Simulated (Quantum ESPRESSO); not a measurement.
# Cr3Te4: which magnetic order is lowest, part 2 of 3

Aim: find out which collinear order of Cr3Te4 costs least.

Quantum ESPRESSO 7.5; PBEsol with U = 3.5 eV on Cr d (ortho-atomic projectors); plane waves with GBRV 1.5 PBEsol potentials, no spin-orbit coupling.

So far, absolute magnetization (μB): step 2 (start 1: ferro +++) 13.7.

## 3. Run 2, typed as ferri +−−

The input, pw.in:

```
&CONTROL
  calculation = 'scf'
  prefix = 'pwscf'
  outdir = './tmp'
  pseudo_dir = './pseudo'
  disk_io = 'nowf'
/
&SYSTEM
  ibrav = 0
  nat = 7
  ntyp = 3
  ecutwfc = 40
  ecutrho = 280
  nbnd = 46
  occupations = 'smearing'
  smearing = 'fd'
  degauss = 0.00367493
  nspin = 2
  starting_magnetization(1) = 0.2143
  starting_magnetization(2) = -0.2143
  starting_magnetization(3) = 0
/
&ELECTRONS
  conv_thr = 1.4d-08
  electron_maxstep = 150
  mixing_beta = 0.3
/
ATOMIC_SPECIES
Cr1    51.9961 cr_pbesol_v1.5.uspp.F.UPF
Cr2    51.9961 cr_pbesol_v1.5.uspp.F.UPF
Te    127.6000 te_pbesol_v1.uspp.F.UPF
CELL_PARAMETERS angstrom
   7.1258971325   -2.0012948400    0.0000000000
   7.1258971325    2.0012948400    0.0000000000
  -3.2858711977    0.0000000000    6.1627202627
ATOMIC_POSITIONS crystal
Cr1     0.0000000000    0.0000000000    0.0000000000
Cr2     0.7406675000    0.7406675000    0.7228504200
Cr2     0.2593325000    0.2593325000    0.2771495800
Te      0.6333312700    0.6333312700    0.9733652000
Te      0.3666687300    0.3666687300    0.0266348000
Te      0.8773875200    0.8773875200    0.5478417500
Te      0.1226124800    0.1226124800    0.4521582500
K_POINTS automatic
6 6 6 0 0 0
HUBBARD {ortho-atomic}
U Cr1-3d 3.5000
U Cr2-3d 3.5000
```

Started as:

```
$ OMP_NUM_THREADS=1 mpirun -n 4 pw.x -nk 4 -in pw.in > pw.out
```

The program printed:

```text
[banner, memory and clock lines left out]
Program PWSCF v.7.5 starts

     Message from routine setup:
     using ibrav=0 with symmetry is DISCOURAGED, use correct ibrav instead

     bravais-lattice index     =            0
     lattice parameter (alat)  =      13.9870  a.u.
     unit-cell volume          =    1186.1775 (a.u.)^3
     number of atoms/cell      =            7
     number of atomic types    =            3
     number of electrons       =        66.00
     number of Kohn-Sham states=           46
     kinetic-energy cutoff     =      40.0000  Ry
     charge density cutoff     =     280.0000  Ry
     scf convergence threshold =      1.4E-08
     mixing beta               =       0.3000
     number of iterations used =            8  plain     mixing
     Exchange-correlation= SLA  PW   PSX  PSC
                           (   1   4  10   8   0   0   0)
     Hubbard projectors: ortho-atomic
     Hubbard parameters of DFT+U (Dudarev formulation) in eV:
     U(Cr1-3d) =  3.5000
     U(Cr2-3d) =  3.5000

     Internal variables: lda_plus_u =T, lda_plus_u_kind = 0

     Internal variables: orbital_resolved =F, hub_pot_fix =F, apply_U = F

     celldm(1)=  13.986985  celldm(2)=   0.000000  celldm(3)=   0.000000
     celldm(4)=   0.000000  celldm(5)=   0.000000  celldm(6)=   0.000000

     crystal axes: (cart. coord. in units of alat)
               a(1) = (   0.962752  -0.270387   0.000000 )
               a(2) = (   0.962752   0.270387   0.000000 )
               a(3) = (  -0.443941   0.000000   0.832621 )

     reciprocal axes: (cart. coord. in units 2 pi/alat)
               b(1) = (  0.519345 -1.849201  0.276907 )
               b(2) = (  0.519345  1.849201  0.276907 )
               b(3) = ( -0.000000  0.000000  1.201027 )

     PseudoPot. # 1 for Cr read from file:
     cr_pbesol_v1.5.uspp.F.UPF
     Pseudo is Ultrasoft + core correction, Zval = 14.0

     PseudoPot. # 2 for Cr read from file:
     cr_pbesol_v1.5.uspp.F.UPF
     Pseudo is Ultrasoft + core correction, Zval = 14.0

     PseudoPot. # 3 for Te read from file:
     te_pbesol_v1.uspp.F.UPF
     Pseudo is Ultrasoft + core correction, Zval =  6.0

     atomic species   valence    mass     pseudopotential
     Cr1              14.00    51.99610     Cr( 1.00)
     Cr2              14.00    51.99610     Cr( 1.00)
     Te                6.00   127.60000     Te( 1.00)

     Starting magnetic structure
     atomic species   magnetization
     Cr1             0.214
     Cr2            -0.214
     Te              0.000

      4 Sym. Ops., with inversion, found

   Cartesian axes

     site n.     atom                  positions (alat units)
         1        Cr1    tau(   1) = (   0.0000000   0.0000000   0.0000000  )
         2        Cr2    tau(   2) = (   1.1052548   0.0000000   0.6018602  )
         3        Cr2    tau(   3) = (   0.3763075  -0.0000000   0.2307605  )
         4        Te     tau(   4) = (   0.7873648  -0.0000000   0.8104440  )
         5        Te     tau(   5) = (   0.6941976   0.0000000   0.0221767  )
         6        Te     tau(   6) = (   1.4462032  -0.0000000   0.4561444  )
         7        Te     tau(   7) = (   0.0353592   0.0000000   0.3764763  )

     number of k points=    68  Fermi-Dirac smearing, width (Ry)=  0.0037
                       cart. coord. in units 2pi/alat
        k(    1) = (   0.0000000   0.0000000   0.0000000), wk =   0.0046296
        k(    2) = (   0.0000000   0.0000000   0.2001712), wk =   0.0092593
        k(    3) = (   0.0000000   0.0000000   0.4003424), wk =   0.0092593
        k(    4) = (   0.0000000   0.0000000  -0.6005135), wk =   0.0046296
        k(    5) = (   0.0865574   0.3082002   0.0461512), wk =   0.0185185
        [... 63 further k-points ...]

     Dense  grid:    93851 G-vectors     FFT dimensions: (  75,  75,  72)

     Smooth grid:    40581 G-vectors     FFT dimensions: (  60,  60,  54)

     Check: negative core charge=   -0.000001
     Generating pointlists ...
     new r_m :   0.1560 (alat units)  2.1817 (a.u.) for type    1
     new r_m :   0.1518 (alat units)  2.1229 (a.u.) for type    2
     new r_m :   0.1518 (alat units)  2.1229 (a.u.) for type    3

     Initial potential from superposition of free atoms

     starting charge      62.9991, renormalised to      66.0000

     negative rho (up, down):  1.816E-03 2.144E-03

     STARTING HUBBARD OCCUPATIONS:

     =================== HUBBARD OCCUPATIONS ===================
     ------------------------ ATOM    1 ------------------------
     Tr[ns(  1)] (up, down, total) =   3.40000  0.00000  3.40000
     Atomic magnetic moment for atom   1 =   3.40000
     [... lines left out ...]
     ------------------------ ATOM    2 ------------------------
     Tr[ns(  2)] (up, down, total) =   0.00000  3.40000  3.40000
     Atomic magnetic moment for atom   2 =  -3.40000
     [... lines left out ...]
     ------------------------ ATOM    3 ------------------------
     Tr[ns(  3)] (up, down, total) =   0.00000  3.40000  3.40000
     Atomic magnetic moment for atom   3 =  -3.40000
     [... lines left out ...]
     Number of occupied Hubbard levels =   10.2000

     Atomic wfc used for Hubbard projectors are orthogonalized

     Starting wfcs are   46 randomized atomic wfcs

     Self-consistent Calculation

     iteration #  1     ecut=    40.00 Ry     beta= 0.30
     Davidson diagonalization with overlap
     ethr =  1.00E-02,  avg # of iterations =  4.8

     =================== HUBBARD OCCUPATIONS ===================
     ------------------------ ATOM    1 ------------------------
     Tr[ns(  1)] (up, down, total) =   3.61203  0.26910  3.88113
     Atomic magnetic moment for atom   1 =   3.34293
     [... lines left out ...]
     ------------------------ ATOM    2 ------------------------
     Tr[ns(  2)] (up, down, total) =   0.28848  3.50148  3.78996
     Atomic magnetic moment for atom   2 =  -3.21300
     [... lines left out ...]
     ------------------------ ATOM    3 ------------------------
     Tr[ns(  3)] (up, down, total) =   0.28848  3.50148  3.78996
     Atomic magnetic moment for atom   3 =  -3.21300
     [... lines left out ...]
     Number of occupied Hubbard levels =   11.4611

     negative rho (up, down):  2.365E-03 2.225E-03

     total energy              =    -630.92954346 Ry
     estimated scf accuracy    <       2.26218138 Ry

     total magnetization       =    -2.88 Bohr mag/cell
     absolute magnetization    =    10.34 Bohr mag/cell

     iteration #  2     ecut=    40.00 Ry     beta= 0.30
     Davidson diagonalization with overlap
     ethr =  3.43E-03,  avg # of iterations =  2.2

     negative rho (up, down):  2.643E-03 1.811E-03

     total energy              =    -631.40029232 Ry
     estimated scf accuracy    <       0.88110325 Ry

     total magnetization       =    -2.96 Bohr mag/cell
     absolute magnetization    =    12.32 Bohr mag/cell

     [... further iterations left out ...]

     iteration # 18     ecut=    40.00 Ry     beta= 0.30
     Davidson diagonalization with overlap
     ethr =  4.24E-11,  avg # of iterations =  2.9

     negative rho (up, down):  8.009E-03 3.986E-03

     total energy              =    -631.56075635 Ry
     estimated scf accuracy    <       0.00000003 Ry

     total magnetization       =    -2.85 Bohr mag/cell
     absolute magnetization    =    12.97 Bohr mag/cell

     iteration # 19     ecut=    40.00 Ry     beta= 0.30
     Davidson diagonalization with overlap
     ethr =  4.24E-11,  avg # of iterations =  2.0

     negative rho (up, down):  8.009E-03 3.986E-03

     Magnetic moment per site  (integrated on atomic sphere of radius R)
     atom   1 (R=0.156)  charge= 12.5681  magn=  3.7670
     atom   2 (R=0.152)  charge= 12.4534  magn= -3.5749
     atom   3 (R=0.152)  charge= 12.4534  magn= -3.5749
     atom   4 (R=0.152)  charge=  3.2377  magn=  0.0579
     atom   5 (R=0.152)  charge=  3.2377  magn=  0.0579
     atom   6 (R=0.152)  charge=  3.2425  magn=  0.1868
     atom   7 (R=0.152)  charge=  3.2425  magn=  0.1868

     End of self-consistent calculation

     =================== HUBBARD OCCUPATIONS ===================
     ------------------------ ATOM    1 ------------------------
     Tr[ns(  1)] (up, down, total) =   4.30731  0.26399  4.57130
     Atomic magnetic moment for atom   1 =   4.04332
     [... lines left out ...]
     ------------------------ ATOM    2 ------------------------
     Tr[ns(  2)] (up, down, total) =   0.33099  4.21225  4.54324
     Atomic magnetic moment for atom   2 =  -3.88126
     [... lines left out ...]
     ------------------------ ATOM    3 ------------------------
     Tr[ns(  3)] (up, down, total) =   0.33099  4.21225  4.54324
     Atomic magnetic moment for atom   3 =  -3.88126
     [... lines left out ...]
     Number of occupied Hubbard levels =   13.6578

     Number of k-points >= 100: set verbosity='high' to print the bands.

     the Fermi energy is     8.3133 ev

!    total energy              =    -631.56075636 Ry
     estimated scf accuracy    <          2.4E-09 Ry
     smearing contrib. (-TS)   =      -0.00180775 Ry
     internal energy E=F+TS    =    -631.55894861 Ry

     The total energy is F=E-TS. E is the sum of the following terms:
     one-electron contribution =    -395.84297222 Ry
     hartree contribution      =     219.39293933 Ry
     xc contribution           =    -124.82193136 Ry
     ewald contribution        =    -330.59677602 Ry
     Hubbard energy            =       0.30979165 Ry

     total magnetization       =    -2.85 Bohr mag/cell
     absolute magnetization    =    12.97 Bohr mag/cell

     convergence has been achieved in  19 iterations
```

Run time: 4.9 min. Hardware: 4 MPI ranks of Intel Xeon Platinum 8559C (Emerald Rapids), shared host; peak memory 1.5 GiB.

Spin moment in the atom's sphere by atom:

```csv
atom,spin moment in the atom's sphere (μB)
Cr1,3.77
Cr2,-3.57
Cr3,-3.57
Te4,0.06
Te5,0.06
Te6,0.19
Te7,0.19
```

Read from the output:

| Quantity | Value |
| --- | --- |
| smearing term TS | 0.02460 eV |
| magnetization | -2.847 μB |
| absolute magnetization | 12.97 μB |
| final state | ferrimagnetic |

Spin density in the ac plane of the conventional cell at fractional y = 0.000, with atoms of Cr and Te within 0.2 Å of it.

Ten even steps from '0' (-4.1 e/Å³) to '9' (4.0 e/Å³), each cell a mean:
```
9655555555555555555555555555555555555569
6555555555555555555555555555554444555556
5555555555555555555555555555444444555555
5555555555555555555555555554432344555555
5555555555555555555555555554310244555555
5555555555555555555555555544101445555555
5555555555555555555555555544324455555555
5555555555555555555555555544444555555555
5555555555555555555555555544445555555555
5555555555544555555555555555555555555555
5555555555444445555555555555555555555555
5555555554434445555555555555555555555555
5555555544113445555555555555555555555555
5555555441014455555555555555555555555555
5555554431134455555555555555555555555555
5555554443444555555555555555555555555555
5555555444445555555555555555555555555555
7755555544555555555555555555555555555556
9855555555555555555555555555555555555569
```
Columns run along a (14.3 Å), rows up along c (7.0 Å), edges of the conventional cell, whose origin can differ from the input's. Atoms in or near the plane, at fractional coordinates: Cr at (0.00, 0.00), Cr at (0.74, 0.72), Cr at (0.26, 0.28), Te at (0.63, 0.97), Te at (0.37, 0.03), Te at (0.88, 0.55), Te at (0.12, 0.45).

Valence density in the ac plane of the conventional cell at fractional y = 0.000, with atoms of Cr and Te within 0.2 Å of it. It is the smooth field of the valence electrons, not physical close to the nuclei.

Ten steps, logarithmic in the rise over the least value, from '0' (0 e/Å³) to '9' (13 e/Å³), each cell a mean:
```
9731100001123222321112332223321111111489
6311000001123333211012322233211211111367
2100000001123322100012333332234431111233
1000000001112111000011223222478742112222
1000000001111000000001111113799842222221
1000011111100000000000001125999632233332
1000122221100000000000000125896323322332
0011233321100000000000000123443233221331
0123322322100010000000000112211232222321
0123222322111111000000000111111232223311
1232222322233210000000000000001233332210
1232223323575310000000000000001223221100
1233333237997310000000000000001122110000
1233322259896211111000000000011111000000
1222211369973222221100000011111000000001
2222111256632233332100001122211000000001
5542111223222332232110012233321000000013
9852111111123321232111123223321000001137
9952111101123222232111232212321000111269
```
Columns run along a (14.3 Å), rows up along c (7.0 Å), edges of the conventional cell, whose origin can differ from the input's. Atoms in or near the plane, at fractional coordinates: Cr at (0.00, 0.00), Cr at (0.74, 0.72), Cr at (0.26, 0.28), Te at (0.63, 0.97), Te at (0.37, 0.03), Te at (0.88, 0.55), Te at (0.12, 0.45).

## 4. Start 3: ferri ++−

Changes to pw.in since step 3:

```diff
@@ -37,3 +37,3 @@
 Cr1     0.0000000000    0.0000000000    0.0000000000
-Cr2     0.7406675000    0.7406675000    0.7228504200
+Cr1     0.7406675000    0.7406675000    0.7228504200
 Cr2     0.2593325000    0.2593325000    0.2771495800
```

The program printed:

```text
     [... lines left out ...]
Program PWSCF v.7.5 starts
     [... lines left out ...]
     number of atoms/cell      =            7
     [... lines left out ...]
     number of electrons       =        66.00
     number of Kohn-Sham states=           46
     kinetic-energy cutoff     =      40.0000  Ry
     charge density cutoff     =     280.0000  Ry
     scf convergence threshold =      1.4E-08
     [... lines left out ...]
      2 Sym. Ops. (no inversion) found
     [... lines left out ...]
     number of k points=    68  Fermi-Dirac smearing, width (Ry)=  0.0037
     [... lines left out ...]
     iteration # 18     ecut=    40.00 Ry     beta= 0.30
     [... lines left out ...]
     Magnetic moment per site  (integrated on atomic sphere of radius R)
     atom   1 (R=0.152)  charge= 12.4589  magn=  3.7588
     atom   2 (R=0.152)  charge= 12.4659  magn=  3.5963
     atom   3 (R=0.152)  charge= 12.4386  magn= -3.4699
     atom   4 (R=0.152)  charge=  3.2387  magn= -0.0355
     atom   5 (R=0.152)  charge=  3.2363  magn= -0.1620
     atom   6 (R=0.152)  charge=  3.2429  magn=  0.0336
     atom   7 (R=0.152)  charge=  3.2448  magn= -0.1159
     [... lines left out ...]
     Tr[ns(  1)] (up, down, total) =   4.35300  0.25062  4.60362
     [... lines left out ...]
     Tr[ns(  2)] (up, down, total) =   4.24574  0.31380  4.55955
     [... lines left out ...]
     Tr[ns(  3)] (up, down, total) =   0.37423  4.15014  4.52437
     [... lines left out ...]
     the Fermi energy is     8.2644 ev
!    total energy              =    -631.56477658 Ry
     estimated scf accuracy    <       0.00000001 Ry
     smearing contrib. (-TS)   =      -0.00177641 Ry
     [... lines left out ...]
     total magnetization       =     3.90 Bohr mag/cell
     absolute magnetization    =    12.81 Bohr mag/cell
     convergence has been achieved in  18 iterations
```

Run time: 4.6 min. Hardware: 4 MPI ranks; peak memory 1.5 GiB; 19 min of CPU time.

Spin moment in the atom's sphere by atom:

```csv
atom,spin moment in the atom's sphere (μB)
Cr1,3.76
Cr2,3.60
Cr3,-3.47
Te4,-0.04
Te5,-0.16
Te6,0.03
Te7,-0.12
```

Read from the output:

* smearing term TS: 0.02417 eV
* magnetization: 3.896 μB
* absolute magnetization: 12.81 μB
* final state: ferrimagnetic

## 5. Energies of the orders

An order is kept where moments of 0.15 μB or more survive with the typed signs; meshes match where a doubled cell samples the same k points as the first cell.

Ferrimagnetic means that a moment over 0.15 μB on a transition or rare-earth metal, induced ones included, opposes the net moment. Orders:

```csv
start,final state,typed order kept,energy over the lowest (meV a seeded atom),largest site moment (μB),net moment (μB a cell of the first run),mesh matched,CPU time (s)
ferro +++,ferromagnetic,yes,0,3.726,10.08,yes,1030
ferri +--,ferrimagnetic,yes,153.7,3.767,2.847,yes,1185
ferri ++-,ferrimagnetic,yes,135.5,3.759,3.896,yes,1113
```

## 6. Couplings from the energies

E = −Σ J e·e over ordered pairs of unit vectors, so each pair counts twice. As many shells are taken as there are differences of energy, so the couplings are solved for and no residual tests the model; further shells are folded in, and shells whose pairs keep their relative signs in all orders cancel and are not probed. Couplings from the energies:

| pair | distance (Å) | neighbours an atom | J (meV) |
| --- | --- | --- | --- |
| Cr-Cr | 3.267 | 1.333 | 57.64 |
| Cr-Cr | 3.814 | 1.333 | 21.98 |

## 7. The lowest state again, with its states saved

The input, pw.in:

```
&CONTROL
  calculation = 'scf'
  prefix = 'pwscf'
  outdir = './tmp'
  pseudo_dir = './pseudo'
  disk_io = 'low'
/
&SYSTEM
  ibrav = 0
  celldm(1) = 8
  nat = 7
  ntyp = 2
  ecutwfc = 40
  ecutrho = 280
  nbnd = 53
  occupations = 'smearing'
  smearing = 'fd'
  degauss = 0.00367493
  nspin = 2
  starting_magnetization(1) = 0.2143
  starting_magnetization(2) = 0
/
&ELECTRONS
  conv_thr = 1.4d-08
  electron_maxstep = 150
  mixing_beta = 0.3
/
ATOMIC_SPECIES
Cr     51.9961 cr_pbesol_v1.5.uspp.F.UPF
Te    127.6000 te_pbesol_v1.uspp.F.UPF
CELL_PARAMETERS alat
   1.6832492465851   -0.4727373927783    0.0000000000000
   1.6832492465851    0.4727373927783    0.0000000000000
  -0.7761745805561    0.0000000000000    1.4557316848981
ATOMIC_POSITIONS crystal
Cr      0.0000000000    0.0000000000    0.0000000000
Cr      0.7406675000    0.7406675000    0.7228504200
Cr      0.2593325000    0.2593325000    0.2771495800
Te      0.6333312700    0.6333312700    0.9733652000
Te      0.3666687300    0.3666687300    0.0266348000
Te      0.8773875200    0.8773875200    0.5478417500
Te      0.1226124800    0.1226124800    0.4521582500
K_POINTS automatic
6 6 6 0 0 0
HUBBARD {ortho-atomic}
U Cr-3d 3.5000
```

The program printed:

```text
     [... lines left out ...]
Program PWSCF v.7.5 starts
     [... lines left out ...]
     number of atoms/cell      =            7
     [... lines left out ...]
     number of electrons       =        66.00
     number of Kohn-Sham states=           53
     kinetic-energy cutoff     =      40.0000  Ry
     charge density cutoff     =     280.0000  Ry
     scf convergence threshold =      1.4E-08
     [... lines left out ...]
      4 Sym. Ops., with inversion, found
     [... lines left out ...]
     number of k points=    68  Fermi-Dirac smearing, width (Ry)=  0.0037
     [... lines left out ...]
     iteration # 16     ecut=    40.00 Ry     beta= 0.30
     [... lines left out ...]
     Magnetic moment per site  (integrated on atomic sphere of radius R)
     atom   1 (R=0.265)  charge= 12.4576  magn=  3.7257
     atom   2 (R=0.265)  charge= 12.4671  magn=  3.6031
     atom   3 (R=0.265)  charge= 12.4671  magn=  3.6031
     atom   4 (R=0.265)  charge=  3.2379  magn= -0.2690
     atom   5 (R=0.265)  charge=  3.2379  magn= -0.2690
     atom   6 (R=0.265)  charge=  3.2403  magn= -0.3136
     atom   7 (R=0.265)  charge=  3.2403  magn= -0.3136
     [... lines left out ...]
     Tr[ns(  1)] (up, down, total) =   4.34559  0.26098  4.60657
     [... lines left out ...]
     Tr[ns(  2)] (up, down, total) =   4.24784  0.31723  4.56506
     [... lines left out ...]
     Tr[ns(  3)] (up, down, total) =   4.24784  0.31723  4.56506
     [... lines left out ...]
     the Fermi energy is     8.1572 ev
!    total energy              =    -631.59464837 Ry
     estimated scf accuracy    <       0.00000001 Ry
     smearing contrib. (-TS)   =      -0.00150014 Ry
     [... lines left out ...]
     total magnetization       =    10.08 Bohr mag/cell
     absolute magnetization    =    13.71 Bohr mag/cell
     convergence has been achieved in  16 iterations
```

Elapsed: 4.6 min, on 4 MPI ranks; peak memory 1.6 GiB; 18 min of CPU time.

This step gave:

| Item | Value |
| --- | --- |
| smearing term TS | 0.02041 eV |
| magnetization | 10.08 μB |
| absolute magnetization | 13.71 μB |
| final state | ferromagnetic |
| largest moment | 3.726 μB |

[end of part 2 of 3]

[Logs and program files are shortened in this print: banners, set-up blocks, solver, clock and traceback lines can be left out without a mark of their own.]

[Logs are printed without paths, hosts, clocks, repeated set-up lines and the standing remarks that a program may print on its own settings, such as how far it seeks lower states.]

[Hosts, paths, dates, database ids (printed as entryN), source tags and the programs' standing remarks are cut or masked in the printed files.]

[Where a cell is said to come from a database of computed structures, the database is the Materials Project.]
